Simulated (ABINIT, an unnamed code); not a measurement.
# NaHO (P4/nmm): G0W0 on several meshes in ABINIT

Wanted: mesh dependence and cost of G0W0 for NaHO (P4/nmm).

Calculated with ABINIT 10.8.3; LDA and many-body steps on it, plane waves.

## (1) Starting point

Symmetry: P4/nmm, No. 129, tetragonal system. Conventional cell: a = 4.410 Å, b = 4.410 Å, c = 3.215 Å, α = 90.00°, β = 90.00°, γ = 90.00°. Na has 4 O at 2.33 Å nearest. Nearest to H lie 1 O at 0.97 Å. Nearest to O lie 2 H at 0.97 to 2.25 Å and 4 Na at 2.33 Å. Farther neighbours and most contacts between anions are not listed.

The cell and positions are those that the Materials Project relaxed with its own functionals (PBE, PBE+U or r2SCAN), kept fixed.

## (2) Empty states on the mesh, 2×2×4 mesh, 127 bands

This step: ABINIT 10.8.3; DFT, LDA, plane waves, norm-conserving pseudopotentials.

The sums over transitions need many empty states on a uniform mesh; this step solves for them.

run.abi

```
acell 3*1.0 Angstrom
rprim 
  4.410346716200 0.000000000000 0.000000000000
  0.000000000000 4.410346716200 0.000000000000
  0.000000000000 0.000000000000 3.215392708200
ntypat 3
znucl 11 1 8
natom 6
typat 1 1 2 2 3 3
xred 
  0.000000000000 0.000000000000 0.000000000000
  0.500000000000 0.500000000000 0.000000000000
  0.000000000000 0.500000000000 0.535675870000
  0.500000000000 0.000000000000 0.464324130000
  0.000000000000 0.500000000000 0.235235840000
  0.500000000000 0.000000000000 0.764764160000
pp_dirpath "pseudos"
pseudos "Na.upf, H.upf, O.upf"
ecut 38
ngkpt 2 2 4
nshiftk 1
shiftk 0 0 0
kptopt 1
chksymbreak 0
iscf -2
irdden 1
istwfk *1
nband 127
nbdbuf 10
tolwfr 1e-09
nstep 60
prtvol 0
indata_prefix "in"
outdata_prefix "out"
tmpdata_prefix "tmp"
```

Launch:

```sh
$ OMP_NUM_THREADS=1 mpirun -n 4 abinit run.abi > log
```

Numbers of over 12 decimals in the logs are rounded to 6 here.

Log:

```text
.Version 10.8.3 of ABINIT. v10.8.2 released Aug 2026.

 Symmetries : space group P4/n m m (#129); Bravais tP (primitive tetrag.)
[... echo of the input left out ...]
== DATASET  1 ==================================================================
-   mpi_nproc: 4, omp_nthreads: 1 (-1 if OMP is not activated)

--- !DatasetInfo
iteration_state: {dtset: 1, }
dimensions: {natom: 6, nkpt: 9, mband: 127, nsppol: 1, nspinor: 1, nspden: 1, mpw: 4789, }
cutoff_energies: {ecut:  38.0, pawecutdg:  -1.0, }
[...]
2.56659    2.57828    2.58686    2.62663    2.63866    2.65135    2.65135    2.65318
   2.65318    2.65368    2.66061    2.68142    2.68542    2.70380    2.70380    2.85482
   2.85862    2.85862    2.86329    2.90887    2.93392    2.94176    2.97059
 prteigrs : prtvol=0 or 1, do not print more k-points.

== END DATASET(S) ==============================================================
================================================================================

 -outvars: echo values of variables after computation  --------
            nband         127
             nkpt           9
          spgroup         129
 [... the other variables as echoed above ...]

 Calculation completed.
```

It took 41 s on 4 MPI ranks of Arm Neoverse V2, shared host; peak memory 0.4 GiB; 2.7 min of CPU time.

This step gave:

```
gap                                                           : 3.194 eV
k of the valence top                                          : 0.5, 0.5, 0
k of the conduction bottom                                    : 0, 0, 0
least direct gap                                              : 3.241 eV
k points computed                                             : 9
lowest point of the top converged band, above the valence top : 73.4424 eV
```

On this mesh the gap is 3.194 eV.

The density comes from a self-consistent run that is not shown.

## (3) Screening, 2×2×4 mesh, 57 bands, screening to 114.3 eV

The RPA dielectric matrix is built and inverted for each q.

This step: RPA screening on LDA, plane waves, norm-conserving pseudopotentials.

run.abi, as its differences from that of step 2:

```diff
@@ -24,10 +24,11 @@
 chksymbreak 0
-iscf -2
-irdden 1
 istwfk *1
-nband 127
-nbdbuf 10
-tolwfr 1e-09
-nstep 60
-prtvol 0
+occopt 1
+irdwfk 1
+optdriver 3
+nband 57
+ecuteps 4.2
+inclvkb 2
+awtr 1
+symchi 1
 indata_prefix "in"
```

Log:

```text
.Version 10.8.3 of ABINIT. v10.8.2 released Aug 2026.

 Symmetries : space group P4/n m m (#129); Bravais tP (primitive tetrag.)
[... echo of the input left out ...]
== DATASET  1 ==================================================================
-   mpi_nproc: 4, omp_nthreads: 1 (-1 if OMP is not activated)

--- !DatasetInfo
iteration_state: {dtset: 1, }
dimensions: {natom: 6, nkpt: 9, mband: 57, nsppol: 1, nspinor: 1, nspden: 1, mpw: 4789, }
cutoff_energies: {ecut:  38.0, pawecutdg:  -1.0, }
electrons: {nelect:   3.20000000E+01, charge:   0.00000000E+00, occopt:   1.00000000E+00, tsmear:   1.00000000E-02, }

 SCREENING: Calculation of the susceptibility and dielectric matrices

 Based on a program developped by R.W. Godby, V. Olevano, G. Onida, and L. Reining.
 Incorporated in ABINIT by V. Olevano, G.-M. Rignanese, and M. Torrent.
.Using double precision arithmetic ; gwpc =  8

[... cell and pseudopotentials left out ...]
--------------------------------------------------------------------------------

 ==== K-mesh for the wavefunctions ====
 Number of points in the irreducible wedge :     9
[... list of points left out ...]
 Together with 16 symmetry operations and time-reversal symmetry
 yields    16 points in the full Brillouin Zone.

 ==== Q-mesh for the screening function ====
 Number of points in the irreducible wedge :     9
[... list of points left out ...]
 Together with 16 symmetry operations and time-reversal symmetry
 yields    16 points in the full Brillouin Zone.

 setmesh: FFT mesh size selected  =    32x   32x   24
          total number of points  =        24576

 vcoul_init : cutoff-mode = AUXILIARY_FUNCTION
 q-points for optical limit:   1
     1)      0.000010    0.000020    0.000030

- screening: taking advantage of time-reversal symmetry
- Maximum band index for partially occupied states nbvw = 16
- Remaining bands to be divided among processors   nbcw = 41
- Number of bands treated by each node ~10

 Number of electrons calculated from density =   32.0000; Expected =   32.0000
 average of density, n =  0.075818
 r_s =    1.4657
 omega_plasma =   26.5609 [eV]

 calculating chi0 at frequencies [eV] :
  1    0.000000E+00    0.000000E+00
  2    0.000000E+00    2.656089E+01

--------------------------------------------------------------------------------
  q-point number  1        q = ( 0.000000, 0.000000, 0.000000) [r.l.u.]
--------------------------------------------------------------------------------
[... chi0 elements left out ...]
 For q-point:  0.000010 0.000020 0.000030
  dielectric constant =   2.3442
  dielectric constant without local fields =   2.5606

  Average fulfillment of the sum rule on Im[epsilon] for q-point    1 :     30.87  [%]
[... wings left out ...]
  q-point number  2        q = ( 0.500000, 0.000000, 0.000000) [r.l.u.]
--------------------------------------------------------------------------------
[... chi0 elements left out ...]
  Average fulfillment of the sum rule on Im[epsilon] for q-point    2 :     38.83  [%]

 [... 7 further q-points ...]
```

Wall time 12 s (4 MPI ranks); peak memory 0.9 GiB; 46 s of CPU time.

Numbers from this step:

| Property | Result |
| --- | --- |
| ε∞ with local fields, on this mesh, along the program's q direction | 2.344 |
| the same without local fields | 2.561 |
| plasma frequency | 26.56 eV |
| plane waves in the screening matrix | 161 |

Local fields lower ε∞ by 8 %. On a Γ-centred mesh this coarse the value itself is usually too large, while a short band sum pulls it down.

## (4) 2×2×4

The self-energy is evaluated for the states that the input lists, and the levels follow from it, in one-shot runs by the linearised quasiparticle equation.

This step: G0W0 on LDA, plane waves, norm-conserving pseudopotentials.

run.abi, as its differences from that of step 3:

```diff
@@ -27,8 +27,17 @@
 irdwfk 1
-optdriver 3
+optdriver 4
 nband 57
+gwcalctyp 0
+ecutsigx 38
+symsigma 1
+nkptgw 2
+kptgw 
+  0.5000000000 0.5000000000 0.0000000000
+  0.0000000000 0.0000000000 0.0000000000
+bdgw 
+  15 18
+  15 18
 ecuteps 4.2
-inclvkb 2
-awtr 1
-symchi 1
+irdscr 1
+ppmodel 1
 indata_prefix "in"
```

Log:

```text
.Version 10.8.3 of ABINIT. v10.8.2 released Aug 2026.

 Symmetries : space group P4/n m m (#129); Bravais tP (primitive tetrag.)
[... echo of the input left out ...]
== DATASET  1 ==================================================================
-   mpi_nproc: 4, omp_nthreads: 1 (-1 if OMP is not activated)

--- !DatasetInfo
iteration_state: {dtset: 1, }
dimensions: {natom: 6, nkpt: 9, mband: 57, nsppol: 1, nspinor: 1, nspden: 1, mpw: 4789, }
cutoff_energies: {ecut:  38.0, pawecutdg:  -1.0, }
electrons: {nelect:   3.20000000E+01, charge:   0.00000000E+00, occopt:   1.00000000E+00, tsmear:   1.00000000E-02, }

 SIGMA: Calculation of the GW corrections

 Based on a program developped by R.W. Godby, V. Olevano, G. Onida, and L. Reining.
 Incorporated in ABINIT by V. Olevano, G.-M. Rignanese, and M. Torrent.
.Using double precision arithmetic ; gwpc =  8

[... cell and pseudopotentials left out ...]
--------------------------------------------------------------------------------

 ==== K-mesh for the wavefunctions ====
 Number of points in the irreducible wedge :     9
[... list of points left out ...]
 Together with 16 symmetry operations and time-reversal symmetry
 yields    16 points in the full Brillouin Zone.

 ==== Q-mesh for screening function ====
 Number of points in the irreducible wedge :     9
[... list of points left out ...]
 Together with 16 symmetry operations and time-reversal symmetry
 yields    16 points in the full Brillouin Zone.

 vcoul_init : cutoff-mode = AUXILIARY_FUNCTION
 q-points for optical limit:   1
     1)      0.000010    0.000020    0.000030
 setmesh: FFT mesh size selected  =    48x   48x   36
          total number of points  =        82944

 Number of electrons calculated from density =   32.0000; Expected =   32.0000
 average of density, n =  0.075818
 r_s =    1.4657
 omega_plasma =   26.5609 [eV]

 === KS Band Gaps ===
  >>>> For spin  1
   Minimum direct gap =   3.2410 [eV], located at k-point      :   0.0000  0.0000  0.0000
   Fundamental gap    =   3.1944 [eV], Top of valence bands at :   0.5000  0.5000  0.0000
                                       Bottom of conduction at :   0.0000  0.0000  0.0000
 SIGMA fundamental parameters:
 PLASMON POLE MODEL  1
 number of plane-waves for SigmaX                 4789
 number of plane-waves for SigmaC and W            161
 number of plane-waves for wavefunctions          4789
 number of bands                                    57
 number of independent spin polarizations            1
 number of spinorial components                      1
 number of k-points in IBZ                           9
 number of q-points in IBZ                           9
 number of symmetry operations                      16
 number of k-points in BZ                           16
 number of q-points in BZ                           16
 number of frequencies for dSigma/dE                 9
 frequency step for dSigma/dE [eV]                0.25
 number of omega for Sigma on real axis              0
 max omega for Sigma on real axis  [eV]           0.00
 zcut for avoiding poles [eV]                     0.10

 EPSILON^-1 parameters (SCR file):
 dimension of the eps^-1 matrix on file            161
 dimension of the eps^-1 matrix used               161
 number of plane-waves for wavefunctions          4789
 number of bands                                    57
 number of q-points in IBZ                           9
 number of frequencies                               2
 number of real frequencies                          1
 number of imag frequencies                          1

 matrix elements of self-energy operator (all in [eV])

 Perturbative Calculation

--- !SelfEnergy_ee
iteration_state: {dtset: 1, }
kpoint     : [   0.500,    0.500,    0.000, ]
spin       : 1
KS_gap     :    6.001
QP_gap     :    9.240
Delta_QP_KS:    3.239
data: !SigmaeeData |
     Band     E0 <VxcDFT>   SigX SigC(E0)      Z dSigC/dE  Sig(E)    E-E0       E
       15  -0.607 -18.975 -24.863   4.367   0.796  -0.257 -20.185  -1.210  -1.817
       16  -0.607 -18.975 -24.863   4.367   0.796  -0.257 -20.185  -1.210  -1.817
       17   5.394 -10.520  -5.329  -2.842   0.864  -0.157  -8.491   2.029   7.423
       18   5.394 -10.520  -5.329  -2.842   0.864  -0.157  -8.491   2.029   7.423

--- !SelfEnergy_ee
iteration_state: {dtset: 1, }
kpoint     : [   0.000,    0.000,    0.000, ]
spin       : 1
KS_gap     :    3.241
QP_gap     :    6.243
Delta_QP_KS:    3.002
data: !SigmaeeData |
     Band     E0 <VxcDFT>   SigX SigC(E0)      Z dSigC/dE  Sig(E)    E-E0       E
       15  -0.654 -18.927 -24.845   4.367   0.796  -0.256 -20.161  -1.235  -1.889
       16  -0.654 -18.927 -24.845   4.367   0.796  -0.256 -20.161  -1.235  -1.889
       17   2.587 -10.080  -5.449  -2.600   0.870  -0.150  -8.313   1.767   4.354
       18   6.670 -10.454  -4.999  -2.929   0.862  -0.160  -8.277   2.178   8.847

== END DATASET(S) ==============================================================
================================================================================

 -outvars: echo values of variables after computation  --------
           etotal      0.0000000000E+00
            nband          57
             nkpt           9
          spgroup         129
 [... the other variables as echoed above ...]

 Calculation completed.
```

It took 3.6 s on 4 MPI ranks; peak memory 0.64 GiB; 14 s of CPU time.

Numbers from this step:

| Quantity | Value |
| --- | --- |
| G0W0 gap on the points computed | 6.171 eV |
| starting gap on the mesh | 3.194 eV |
| k of the valence top | 0.5, 0.5, 0 |
| k of the conduction bottom | 0, 0, 0 |
| Z at the valence top | 0.796 |
| Z at the conduction bottom | 0.87 |
| least direct G0W0 gap on the computed points | 6.243 eV |

The gap on the mesh goes from 3.19 eV to 6.17 eV, a correction of +2.98 eV.

## (5) Empty states on the mesh, 2×2×2 mesh, 61 bands

This step: DFT, LDA, plane waves, norm-conserving pseudopotentials.

run.abi, as its differences from that of step 4:

```diff
@@ -19,3 +19,3 @@
 ecut 38
-ngkpt 2 2 4
+ngkpt 2 2 2
 nshiftk 1
@@ -24,20 +24,10 @@
 chksymbreak 0
+iscf -2
+irdden 1
 istwfk *1
-occopt 1
-irdwfk 1
-optdriver 4
-nband 57
-gwcalctyp 0
-ecutsigx 38
-symsigma 1
-nkptgw 2
-kptgw 
-  0.5000000000 0.5000000000 0.0000000000
-  0.0000000000 0.0000000000 0.0000000000
-bdgw 
-  15 18
-  15 18
-ecuteps 4.2
-irdscr 1
-ppmodel 1
+nband 61
+nbdbuf 4
+tolwfr 1e-09
+nstep 60
+prtvol 0
 indata_prefix "in"
```

Log:

```text
.Version 10.8.3 of ABINIT. v10.8.2 released Aug 2026.

 Symmetries : space group P4/n m m (#129); Bravais tP (primitive tetrag.)
[... echo of the input left out ...]
== DATASET  1 ==================================================================
-   mpi_nproc: 4, omp_nthreads: 1 (-1 if OMP is not activated)

--- !DatasetInfo
iteration_state: {dtset: 1, }
dimensions: {natom: 6, nkpt: 6, mband: 61, nsppol: 1, nspinor: 1, nspden: 1, mpw: 4789, }
cutoff_energies: {ecut:  38.0, pawecutdg:  -1.0, }
[...]
0.96706    0.99305    1.10211    1.16696    1.16696    1.17562    1.22443    1.26807
   1.31114    1.31114    1.36127    1.36127    1.36583    1.43140    1.44226    1.47263
   1.52651    1.52651    1.54058    1.60434    1.64834
 prteigrs : prtvol=0 or 1, do not print more k-points.

== END DATASET(S) ==============================================================
================================================================================

 -outvars: echo values of variables after computation  --------
            nband          61
             nkpt           6
          spgroup         129
 [... the other variables as echoed above ...]

 Calculation completed.
```

The job ended after 10 s (4 MPI ranks; peak memory 0.33 GiB).

Numbers from this step:

```yaml
gap: 3.194 eV
k_of_the_valence_top: 0.5, 0.5, 0
k_of_the_conduction_bottom: 0, 0, 0
least_direct_gap: 3.241 eV
k_points_computed: 6
lowest_point_of_the_top_converged_band_above_the_valence_top: 40.05 eV
```

On this mesh the gap is 3.194 eV.

## (6) Screening, 2×2×2 mesh, 57 bands, screening to 114.3 eV

This step: RPA screening on LDA, plane waves, norm-conserving pseudopotentials.

run.abi, as its differences from that of step 5:

```diff
@@ -24,10 +24,11 @@
 chksymbreak 0
-iscf -2
-irdden 1
 istwfk *1
-nband 61
-nbdbuf 4
-tolwfr 1e-09
-nstep 60
-prtvol 0
+occopt 1
+irdwfk 1
+optdriver 3
+nband 57
+ecuteps 4.2
+inclvkb 2
+awtr 1
+symchi 1
 indata_prefix "in"
```

Log:

```text
.Version 10.8.3 of ABINIT. v10.8.2 released Aug 2026.

 Symmetries : space group P4/n m m (#129); Bravais tP (primitive tetrag.)
[... echo of the input left out ...]
== DATASET  1 ==================================================================
-   mpi_nproc: 4, omp_nthreads: 1 (-1 if OMP is not activated)

--- !DatasetInfo
iteration_state: {dtset: 1, }
dimensions: {natom: 6, nkpt: 6, mband: 57, nsppol: 1, nspinor: 1, nspden: 1, mpw: 4789, }
cutoff_energies: {ecut:  38.0, pawecutdg:  -1.0, }
electrons: {nelect:   3.20000000E+01, charge:   0.00000000E+00, occopt:   1.00000000E+00, tsmear:   1.00000000E-02, }

 SCREENING: Calculation of the susceptibility and dielectric matrices

 Based on a program developped by R.W. Godby, V. Olevano, G. Onida, and L. Reining.
 Incorporated in ABINIT by V. Olevano, G.-M. Rignanese, and M. Torrent.
.Using double precision arithmetic ; gwpc =  8

[... cell and pseudopotentials left out ...]
--------------------------------------------------------------------------------

 ==== K-mesh for the wavefunctions ====
 Number of points in the irreducible wedge :     6
[... list of points left out ...]
 Together with 16 symmetry operations and time-reversal symmetry
 yields     8 points in the full Brillouin Zone.

 ==== Q-mesh for the screening function ====
 Number of points in the irreducible wedge :     6
[... list of points left out ...]
 Together with 16 symmetry operations and time-reversal symmetry
 yields     8 points in the full Brillouin Zone.

 setmesh: FFT mesh size selected  =    32x   32x   24
          total number of points  =        24576

 vcoul_init : cutoff-mode = AUXILIARY_FUNCTION
 q-points for optical limit:   1
     1)      0.000010    0.000020    0.000030

- screening: taking advantage of time-reversal symmetry
- Maximum band index for partially occupied states nbvw = 16
- Remaining bands to be divided among processors   nbcw = 41
- Number of bands treated by each node ~10

 Number of electrons calculated from density =   32.0000; Expected =   32.0000
 average of density, n =  0.075818
 r_s =    1.4657
 omega_plasma =   26.5609 [eV]

 calculating chi0 at frequencies [eV] :
  1    0.000000E+00    0.000000E+00
  2    0.000000E+00    2.656089E+01

--------------------------------------------------------------------------------
  q-point number  1        q = ( 0.000000, 0.000000, 0.000000) [r.l.u.]
--------------------------------------------------------------------------------
[... chi0 elements left out ...]
 For q-point:  0.000010 0.000020 0.000030
  dielectric constant =   2.6449
  dielectric constant without local fields =   2.8994

  Average fulfillment of the sum rule on Im[epsilon] for q-point    1 :     30.61  [%]
[... wings left out ...]
  q-point number  2        q = ( 0.500000, 0.000000, 0.000000) [r.l.u.]
--------------------------------------------------------------------------------
[... chi0 elements left out ...]
  Average fulfillment of the sum rule on Im[epsilon] for q-point    2 :     38.74  [%]

 [... 4 further q-points ...]
```

Elapsed: 6 s, on 4 MPI ranks; peak memory 0.64 GiB; 24 s of CPU time.

This step gave:

| Item | Value |
| --- | --- |
| ε∞ with local fields, on this mesh, along the program's q direction | 2.645 |
| the same without local fields | 2.899 |
| plasma frequency | 26.56 eV |
| plane waves in the screening matrix | 161 |

(Part 1 of 2 ends here.)

[Paths, hosts, dates, memory and timing lines, banners, echoed tables and standing remarks are left out of the program output.]

[Logs are printed without paths, hosts, clocks, repeated set-up lines and the standing remarks that a program may print on its own settings, such as how far it seeks lower states.]

[Runs of the session that timed out or met a known fault of the program may be left out.]

[Hosts, paths, dates, database ids (printed as entryN), source tags and the programs' standing remarks are cut or masked in the printed files.]

[G0W0 gaps are taken among the corrected bands and points alone; a level outside them can change the order at an edge.]

[Where the unnamed code stands beside ABINIT at settings called matched, ABINIT's density can come from a denser mesh and the files from another edition; pairs whose starting gaps differed by over 0.03 eV were left out, so agreement reads better than it is.]
